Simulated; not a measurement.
# The hydrogen on a lattice site H_P in BP (F-43m) at charge +2, part 2 of 2

Wanted: the geometry of H_P at charge +2 in BP (F-43m), and the states that it brings. We take a cell of 54 host atoms with 1 P taken out and 1 H put in.

Plane-wave PAW DFT, r2SCAN; relaxation and single points of a defect supercell at fixed charge in a uniform background.

So far. Step 2 (Relaxing the atoms, r2SCAN): Among the atoms that came to bonding distance: B29–H10 1.22 Å (from 1.96).

### 3. Single point

Level of this step: plane-wave PAW DFT, r2SCAN; single point of a charged defect supercell on the structure relaxed with r2SCAN.

This run also reports how far each state near the gap is spread, and the spin density at the nuclei.

The input, qp2_M2.point/input.yaml:

```yaml
crystal:
  checkpoint: "../qp2_M2.relax.run"
  host: checkpoint
total_charge: 2
basis:
  ecutwfc: 500
  xc_grid: 2
hamiltonian:
  xc: r2scan
kpoints:
  mp_grid: { grid: [2, 2, 2], shift: [0.5, 0.5, 0.5] }
magnetization:
  spin_polarized: true
  initial_magnetization: 2
  spin_locking: { lock_magnetization: hard }
scf:
  occupations: { method: fixed }
  max_iter: 100
output:
  forces: true
  eigenvalues: true
  charged_corrections:
    epsilon: 9.31
    static_epsilon: 9.42
    defect_position: [0.25, 0.583333, 0.583333]
  eigenstates: { localisation: true }
  populations: true
  efg: {}
  band_densities: [{ bands: [v1, v1] }, { bands: [c1, c1] }]
  write_density: true
  write_potential: true
  volumetric_format: npy
checkpoint:
  read: "../qp2_M2.relax.run"
  write: "../qp2_M2.point.run"
  compress: false
  write_wavefunctions: false
  write_every: 100000
```

Launch:

```sh
dft run input.yaml --threads 4 --pin off --max-ram 7536MiB --backend cpu --events-out ev --progress --plain --runs-dir out
```

Numbers of over 12 decimals in the logs are rounded to 6 here.

Output:

```text
[...]
crystal.checkpoint: the structure is that of <dir>, a `relax` run, at its step 10: its result, under r2scan at a charge of 2 e; 54 atoms read, 0 with a starting moment; crystal.structure_sha256 for this input is
[...]
Crystal: 54 atoms, lattice volume = 630.197 Å³
Basis set: ecut = 500 eV, 16049 PW (Γ), exchange–correlation on 144×144×144 points (8 copies of the dense FFT grid, shifted against one another)
Bands: 160, of which v1, the nominal top of the filled ones, is band 105 counted from 1 (104 counted from 0)
Symmetry: 1 space group operations
[...]
k-points: 4 of 8 (time reversal used)
[...]
Stability of the state it starts from, as read at its close in the collinear treatment: not read, because the mixer in use, unlike msr1, does not test its closes by its own steps (another_mixer); its run was given moments
Starting moments: Σ|m| = 2 μB on 54 of 54 sites; this step starts from the density that it was given
[...]
SCF iter   1: F=—  HF=-24020.220808 eV  |F-HF|=—  |Δ(HF+E_count)|=         —  Δρ=4.36e-7 (↑4.36e-7 ↓4.30e-7)  dr2=4.67e-9  dr2_τ=2.43e-11  dr2_m=2.15e-11  M=2.000 μB ∫|m|=2.168 μB  β_m=1.20  ethr=7.06e-12  ⟨swp⟩=3.5  Hψ=2991  notcnv=0
[...]
SCF iter   2: F=-24020.220808 eV  HF=-24020.220808 eV  |F-HF|=1.05e-9  |Δ(HF+E_count)|=  9.64e-10  Δρ=3.35e-7 (↑3.35e-7 ↓3.31e-7)  dr2=2.83e-9  dr2_τ=1.40e-11  dr2_m=7.44e-12  M=2.000 μB ∫|m|=2.168 μB  ethr=2.22e-12  ⟨swp⟩=7.2  Hψ=5242  notcnv=0
SCF 1 converged in 2 iterations: F = -24020.220808 eV  dr2 = 2.83e-9
[...]
this state was not tested for a lower state beside it, because the mixer in use, unlike msr1, does not test its closes by its own steps (another_mixer; see scf.mixing.algorithm and scf.lower_state_search)
SCF converged after 2 iterations
Magnetization: 2.0000 μB (106.0000 up, 104.0000 down)
Absolute magnetization: 2.1712 μB (∫|ρ↑−ρ↓|, with the PAW one-centre terms)
[...]
Per-site moments (μB) at R_I (Å): [(0.013957, 0.805873), (0.0073814, 0.806424), (0.015874, 0.804301), [... 51 left out ...]
Free energy (F): -24020.220808 eV
[...]
Internal energy: -24020.220808 eV  (E = F + TS)
E sigma→0 (E₀):  -24020.220808 eV
Fermi energy:    8.744547 (↑ 9.036514, ↓ 8.452580) eV
[...]
--- Forces (eV/Å), atoms counted from 1 ---
  atom   1  B     -0.00111634    -0.00062024     0.00132689
  atom   2  P      0.00050993    -0.00124169    -0.00119192
  [... 1 atom left out ...]
  atom   4  P     -0.00086536     0.00175280    -0.00436414
  [... 1 atom left out ...]
  atom   6  P     -0.00138050     0.00120697    -0.00372697
  [... 1 atom left out ...]
  atom   8  P     -0.00288247    -0.00242469    -0.00331347
  [... 1 atom left out ...]
  atom  10  H      0.01052950    -0.01499016     0.00914624
  [... 6 atoms left out ...]
  atom  17  B      0.00122982    -0.00231573     0.00052149
  [... 4 atoms left out ...]
  atom  22  P     -0.00033730     0.00163133    -0.00073576
  [... 6 atoms left out ...]
  atom  29  B     -0.01175465     0.01628666    -0.00954592
  [... 3 atoms left out ...]
  atom  33  B      0.00133428    -0.00155790     0.00321793
  [... 1 atom left out ...]
  atom  35  B      0.00137862    -0.00319004     0.00302321
  [... 10 atoms left out ...]
  atom  46  P     -0.00118342    -0.00014512    -0.00343803
  [... 8 atoms left out ...]
  max |Σ_I F_I| component: 1.60e-3 eV/Å
--- PAW observables at the nuclei: V_zz in 10²¹ V/m², potentials from the cell's mean, atoms counted from 1 ---
  [... 6 lines on atoms farther from the defect left out ...]
  atom   4  P  V_zz =    -1.498640   η = 0.4599   by run symmetry: allowed
            electrostatic potential = -1494.905760 V   contact ρ = 15990.694336 e/Å³   contact ρ_s (e/Å³): all electrons +0.088097, valence +0.068387
  [... 2 lines on atoms farther from the defect left out ...]
  atom   6  P  V_zz =    -0.907138   η = 0.8574   by run symmetry: allowed
[...]
atom   8  P  V_zz =    +1.298413   η = 0.3082   by run symmetry: allowed
[...]
atom  10  H  V_zz =    +1.784955   η = 0.0001   by run symmetry: allowed
[...]
atom  17  B  V_zz =    +2.765834   η = 0.0209   by run symmetry: allowed
[...]
atom  22  P  V_zz =    -0.899676   η = 0.8534   by run symmetry: allowed
[...]
atom  29  B  V_zz =    -0.730745   η = 0.2395   by run symmetry: allowed
[...]
atom  33  B  V_zz =    +2.766287   η = 0.0212   by run symmetry: allowed
[...]
atom  35  B  V_zz =    +2.683786   η = 0.0372   by run symmetry: allowed
[...]
atom  46  P  V_zz =    +1.305134   η = 0.2983   by run symmetry: allowed
[...]
--- Charged-cell corrections in eV (Makov–Payne, q = +2.000 e, ε = 9.310 of the electrons, 9.420 with the ions) ---
[...]
E_corr1          = +1.042108  (monopole, q²α_M/2εL)
  F Makov-Payne    = n/a  (the rows are of the electrons' constant alone; dft place-levels tells what screens the charge)
[...]
--- Band table (eV; the first three rows and the last of 8) ---
[...]
[... further k-points left out ...]
--- Löwdin populations: 54 sites ---
  site symbol       q [e]    m [muB]
     0      B      3.6568     0.0220
     1      P      4.2137     0.0094
  [... 1 atom left out ...]
     3      P      4.1996     0.0187
  [... 1 atom left out ...]
     5      P      4.2005     0.0180
  [... 1 atom left out ...]
     7      P      4.2008    -0.0086
  [... 1 atom left out ...]
     9      H      0.9371    -0.0020
  [... 6 atoms left out ...]
    16      B      3.4294     0.3106
  [... 4 atoms left out ...]
    21      P      4.2005     0.0179
  [... 6 atoms left out ...]
    28      B      3.6482     0.0650
  [... 3 atoms left out ...]
    32      B      3.4294     0.3099
  [... 1 atom left out ...]
    34      B      3.4387     0.3247
  [... 10 atoms left out ...]
    45      P      4.2008    -0.0086
  [... 8 atoms left out ...]
  spilling = 0.008585 (of n_electrons = 210.000000)
--- Band densities, each state counted as filled ---
  window                                       electrons  max residual (eV)  cut levels
  bands: [v1, v1]                    1.000000 + 1.000000             1.1e-5           0
  bands: [c1, c1]                    1.000000 + 1.000000             2.0e-5           0
```

It took 48 s on 4 threads of Arm Neoverse V2, shared host; peak memory 2.9 GiB; 3.1 min of CPU time.

From eigenstates.tsv, first k-point; energies on the run's zero. The participation number counts the atoms that a state is spread over, of 54; bands count from 0.

| spin | band | energy (eV) | occupation | participation | largest share on | share |
| --- | --- | --- | --- | --- | --- | --- |
| down | 98 | 7.296 | 1.00 | 37.6 | P2 | 0.05 |
| down | 99 | 7.434 | 1.00 | 46.1 | P22 | 0.03 |
| down | 100 | 7.625 | 1.00 | 48.1 | B23 | 0.03 |
| down | 101 | 7.706 | 1.00 | 46.2 | B7 | 0.03 |
| down | 102 | 7.707 | 1.00 | 46.6 | B9 | 0.03 |
| down | 103 | 8.453 | 1.00 | 46.6 | B13 | 0.03 |
| down | 104 | 8.550 | 0.00 | 46.1 | B9 | 0.03 |
| down | 105 | 9.662 | 0.00 | 15.1 | B35 | 0.17 |
| down | 106 | 10.526 | 0.00 | 14.5 | B35 | 0.20 |
| down | 107 | 10.743 | 0.00 | 34.6 | B17 | 0.09 |
| down | 108 | 10.889 | 0.00 | 51.6 | P50 | 0.03 |
| up | 100 | 7.546 | 1.00 | 46.9 | B15 | 0.04 |
| up | 101 | 7.609 | 1.00 | 45.3 | B7 | 0.03 |
| up | 102 | 7.653 | 1.00 | 44.7 | B9 | 0.04 |
| up | 103 | 8.299 | 1.00 | 42.7 | B33 | 0.05 |
| up | 104 | 8.400 | 1.00 | 44.8 | B9 | 0.04 |
| up | 105 | 9.037 | 1.00 | 16.4 | B35 | 0.17 |
| up | 106 | 9.829 | 0.00 | 10.1 | B35 | 0.26 |
| up | 107 | 10.190 | 0.00 | 9.3 | B17 | 0.22 |
| up | 108 | 10.862 | 0.00 | 51.6 | P36 | 0.03 |
| up | 109 | 10.884 | 0.00 | 50.4 | B33 | 0.03 |
| up | 110 | 10.933 | 0.00 | 50.6 | P30 | 0.03 |

Under r2SCAN at the first k-point of a 2×2×2 shifted mesh, the highest filled state is spin up, spread over 16 of 54 atoms, and the lowest empty one, 0.49 eV below it, is spin down, spread over 46 of 54 atoms.

Valence electrons by atom (Löwdin), nearest atoms first, with the excess over far atoms of the same element, which can also hold differences between inequivalent host sites (the log counts sites from 0):

| atom | distance from the centre (Å) | electrons | excess |
| --- | --- | --- | --- |
| H10 | 0.75 | 0.937 | - |
| B29 | 1.97 | 3.648 | 0.004 |
| B33 | 2.25 | 3.429 | -0.215 |
| B17 | 2.25 | 3.429 | -0.215 |
| B35 | 2.26 | 3.439 | -0.206 |
| P4 | 3.18 | 4.200 | -0.012 |
| P22 | 3.19 | 4.201 | -0.011 |
| P6 | 3.19 | 4.201 | -0.011 |

The largest moments in the atoms' spheres: B35 0.12, B17 0.11, B33 0.11, B27 0.02, B11 0.02, B9 0.02 μB.

Isotropic hyperfine couplings from the contact spin densities (Fermi contact term with core polarisation, no dipolar part), the largest:

| atom | isotope | distance from the centre (Å) | contact spin density (e/Å³) | A (MHz) |
| --- | --- | --- | --- | --- |
| B17 | 11B | 2.25 | 0.319 | 33.9 |
| B33 | 11B | 2.25 | 0.318 | 33.8 |
| B35 | 11B | 2.26 | 0.316 | 33.6 |
| B29 | 11B | 1.97 | 0.269 | 28.6 |
| H10 | 1H | 0.75 | 0.0708 | 23.5 |
| B49 | 11B | 4.94 | 0.164 | 17.5 |
| B31 | 11B | 4.95 | 0.160 | 17.0 |
| B53 | 11B | 4.95 | 0.160 | 17.0 |
| P22 | 31P | 3.19 | 0.101 | 13.6 |
| P6 | 31P | 3.19 | 0.101 | 13.6 |

Spin density in the bc plane at fractional x = 0.250, through the centre, with atoms of P and H within 0.45 Å of it.

Ten even steps from '_' (-0.005 e/Å³) to '@' (0.055 e/Å³), each cell a mean:
```
__..........________..........________............____
____..........________........____________......______
______............__________________..____________....
..______..............______________........____......
....______......::......__....::::..__........__....::
......______....::::::....__..::==++::....::..____..::
::................::==--......::++%%##--..::::..__..::
::................::==++==::__..--##@@##::......____::
::::....::..........::==++==..__::==**##==..__..____::
::::..........__........::::..__..::--====::______..::
....................____....____..::::::::::______....
......______....::....______....::::::::::....____....
....________....::::....__....::--====--::....__....::
::....______....::::::..__....::++####++--::..__....::
::::....______....::::....__..::==##@@%%++::..____..::
..::......______....::::....__..::==****==::________..
............________....::....______........__________
____........__________........__________......________
______________....________________........::....____..
::..________........________________............__..::
::....______....::....______........____......____..::
::::....____....::::....____....::::..____________..::
::::....______....::::....____..::----......______....
............______..::::....____..::::::..............
```
Columns run along b (9.6 Å), rows up along c (9.6 Å). Atoms in or near the plane, at fractional coordinates: P at (0.25, 0.25), P at (0.25, 0.58), P at (0.25, 0.92), P at (0.58, 0.25), H at (0.49, 0.62), P at (0.58, 0.92), P at (0.92, 0.25), P at (0.92, 0.58), P at (0.92, 0.92).

Electrostatic potential energy in the bc plane at fractional x = 0.250, through the centre, with atoms of P and H within 0.45 Å of it. With pseudopotentials it is smooth inside the atoms' cores, unlike the true potential.

Values in eV, 13 rows by 16 columns, each cell a mean:
```
  2   5  -5 -48 -42  -4   5   2 -37 -50 -14   4   5 -19 -53 -30
 -7   9   7 -23 -49 -22   7   9 -10 -45 -34   3  10   1 -36 -47
  3  10  11   9   0   0   9  12  11   4  -1   5  10  11   6  -1
 -3   6   7   6   6  -1   4  11  12  12   7   1   6   6   6   5
  1   3  -5 -37 -25   0   3   0  -1  12  11   7   5 -15 -38 -13
 -5   9   3 -37 -57 -20   8  10   6  11  13  12  10  -6 -50 -52
 -1   9  11   4 -12  -7   8  12  12  12  12  12  12  10  -2 -16
  2   8   9   9   7   1   6  10   9  10   9   9  11   9   9   5
 -3   2  -1 -20  -7  -1  -1   2 -17 -14   3   1   5  -8 -20  -2
 -1   8  -2 -48 -54 -12   7   4 -34 -59 -27   4   6 -14 -57 -46
 -6   9   9  -7 -32 -16   7  10   1 -26 -24   3  10   7 -16 -33
  4   9  11  10   6   3   8  10  10   8   3   6  10  10   9   4
 -5   3   4  -3   3  -2   0   5  -3   1   1  -3   5   0  -2   4
```
Columns run along b (9.6 Å; values clipped at the 3rd and 97th percentile), rows up along c (9.6 Å). Atoms in or near the plane, at fractional coordinates: P at (0.25, 0.25), P at (0.25, 0.58), P at (0.25, 0.92), P at (0.58, 0.25), H at (0.49, 0.62), P at (0.58, 0.92), P at (0.92, 0.25), P at (0.92, 0.58), P at (0.92, 0.92).

Valence density in the bc plane at fractional x = 0.250, through the centre, with atoms of P and H within 0.45 Å of it. It is the smooth field of the valence electrons, not physical close to the nuclei.

Ten even steps from '_' (0.32 × 1e-1 e/Å³) to '@' (9.25 × 1e-1 e/Å³), each cell a mean:
```
**++++**%%**==##%%**++++##%%**==##%%**==++**%%**==##%%
**==--==##**..::****==--==##**..::****----==##**..::##
++--....--++==::==++--....--++--::++++--....--++==::==
**--..__..--++####**--..__..::++##%%**--..__..--++##%%
**--..____..--**##**--..______::++##**==..____..--**##
++==::..__..::--++++==::________::==++==--........--++
++++==--::::--====++==--::..______::--====----::----==
++++++****++++****++++****==..______::--++****++++****
**==++**%%**==##%%**==++%%@@++..______..--**%%##==##%%
**==--==##**..::****----==**++::________..--****..::**
**--....--++==::==++--......::..__________..--++==::==
**--..__..--++####**--..____________________..--++####
**--..____..--**##**--..______________________..--**##
++==::..__..::--++++==::..______........______..::--++
++====--::::----==++++==--::::::::::::::::::::::----==
++++++****++++****++++++****++++++++======++++++++****
**==++**%%**==##%%**==++**%%**==##%%**++++**%%**==##%%
**==--==##**..::****==--==##**..::####==--++##**..::**
**--....--++==::==++--....--++==::++**--::::==++==::==
**--..__..--++##%%**--..__..--++####**--..__..--++##%%
**--..____..--**##**--..____..--++##**--..____..--++##
++==::..__..::--++++==::..__....--++++==::..__....--++
++++==--::::----==++++==--::::----==++====--::::----==
++++++****++++****++++++****++++**++++++++****++++****
```
Columns run along b (9.6 Å), rows up along c (9.6 Å). Atoms in or near the plane, at fractional coordinates: P at (0.25, 0.25), P at (0.25, 0.58), P at (0.25, 0.92), P at (0.58, 0.25), H at (0.49, 0.62), P at (0.58, 0.92), P at (0.92, 0.25), P at (0.92, 0.58), P at (0.92, 0.92).

From the caveats of place-levels on the r2SCAN run of this state at a 2×2×2 shifted mesh, each cut to its opening words:

- charge +2 (2 μB): it parts from the run at its places by a charge that spreads by about 2.1 Å along one vector (1.4 Å or more is wide), by its potential at epsilon 9.31, taken [...]
- charge +2 (2 μB): its alignment with the host at atomic sites is doubtful: the mean over the far sites moves by -0.0859 eV from their farther parts to their nearer, more than [...]
- charge +2 (2 μB): its moments are held at its close (magnetization.spin_locking), by a field of 0.381 eV a Bohr magneton, and its energy and levels are of the state that this [...]
- charge +2 (2 μB): filled levels lie above empty ones at the fixed electron count
- charge +2 (2 μB): flagged: stability check not made

### 4. What came out

```json
{"charge": "+2", "total moment": "2.00 μB, locked in the input", "energy over the lowest state of this charge, uncorrected": "0.74 eV", "energy gained in the first finished relaxation of this state as set up": "3.00 eV, from the randomly displaced start", "largest displacement from the ideal sites": "0.75 Å", "neighbours of H10": "B 1.22, B 2.60, B 2.60, P 2.61, B 2.61, P 2.62, P 2.62 Å", "move of H10 off its site": "0.75 Å", "highest filled state at the first k-point": "spin up, spread over 16 of 54 atoms", "lowest empty state at the first k-point": "0.49 eV below it, spin down, spread over 46 of 54 atoms"}
```

What this shows: At charge +2 the cell relaxes by 3.00 eV from its start (a figure that depends in part on that start) in its first finished relaxation; after the last one (r2SCAN) atoms stand up to 0.75 Å from the ideal sites; at the first k-point the highest filled state is spread over 16 of 54 atoms and the lowest empty one lies 0.49 eV below it. place-levels (r2SCAN) holds charge +2 at 0 μB (lowest) and 2 μB (0.60 eV over the lowest), and puts (+2/+1) at -0.27 eV (with band filling) above the valence top, with a gap of 1.41 eV. Another run of this charge, with another spin or start, lies 0.74 eV lower under r2SCAN at a 2×2×2 shifted mesh, so this is not the ground state. The energy fell by 3.001 eV from the randomly displaced start; against the sites as typed, H10 ends farthest off, by 0.75 Å, once the mean shift is taken out. H10 ends 0.75 Å from where it was put, so the defect's name tells the start alone. Under r2SCAN the spin or a carrier reads as spread out; as far as it is, those hyperfine couplings shrink as the cell grows and aren't those of a centre alone. Keep in mind: r2SCAN makes the gap too small and tends to spread out bound carriers.

[Logs are printed without paths, hosts, clocks, repeated set-up lines and the standing remarks that a program may print on its own settings, such as how far it seeks lower states.]

[Hosts, paths, dates, database ids (printed as entryN), source tags and the programs' standing remarks are cut or masked in the printed files.]

[A defect's name tells the site on which it was built; relaxed atoms can leave that site.]

[For some hosts the program warned that the k-mesh of the response run may be too coarse for force constants and the static dielectric constant; such warnings are not shown here.]
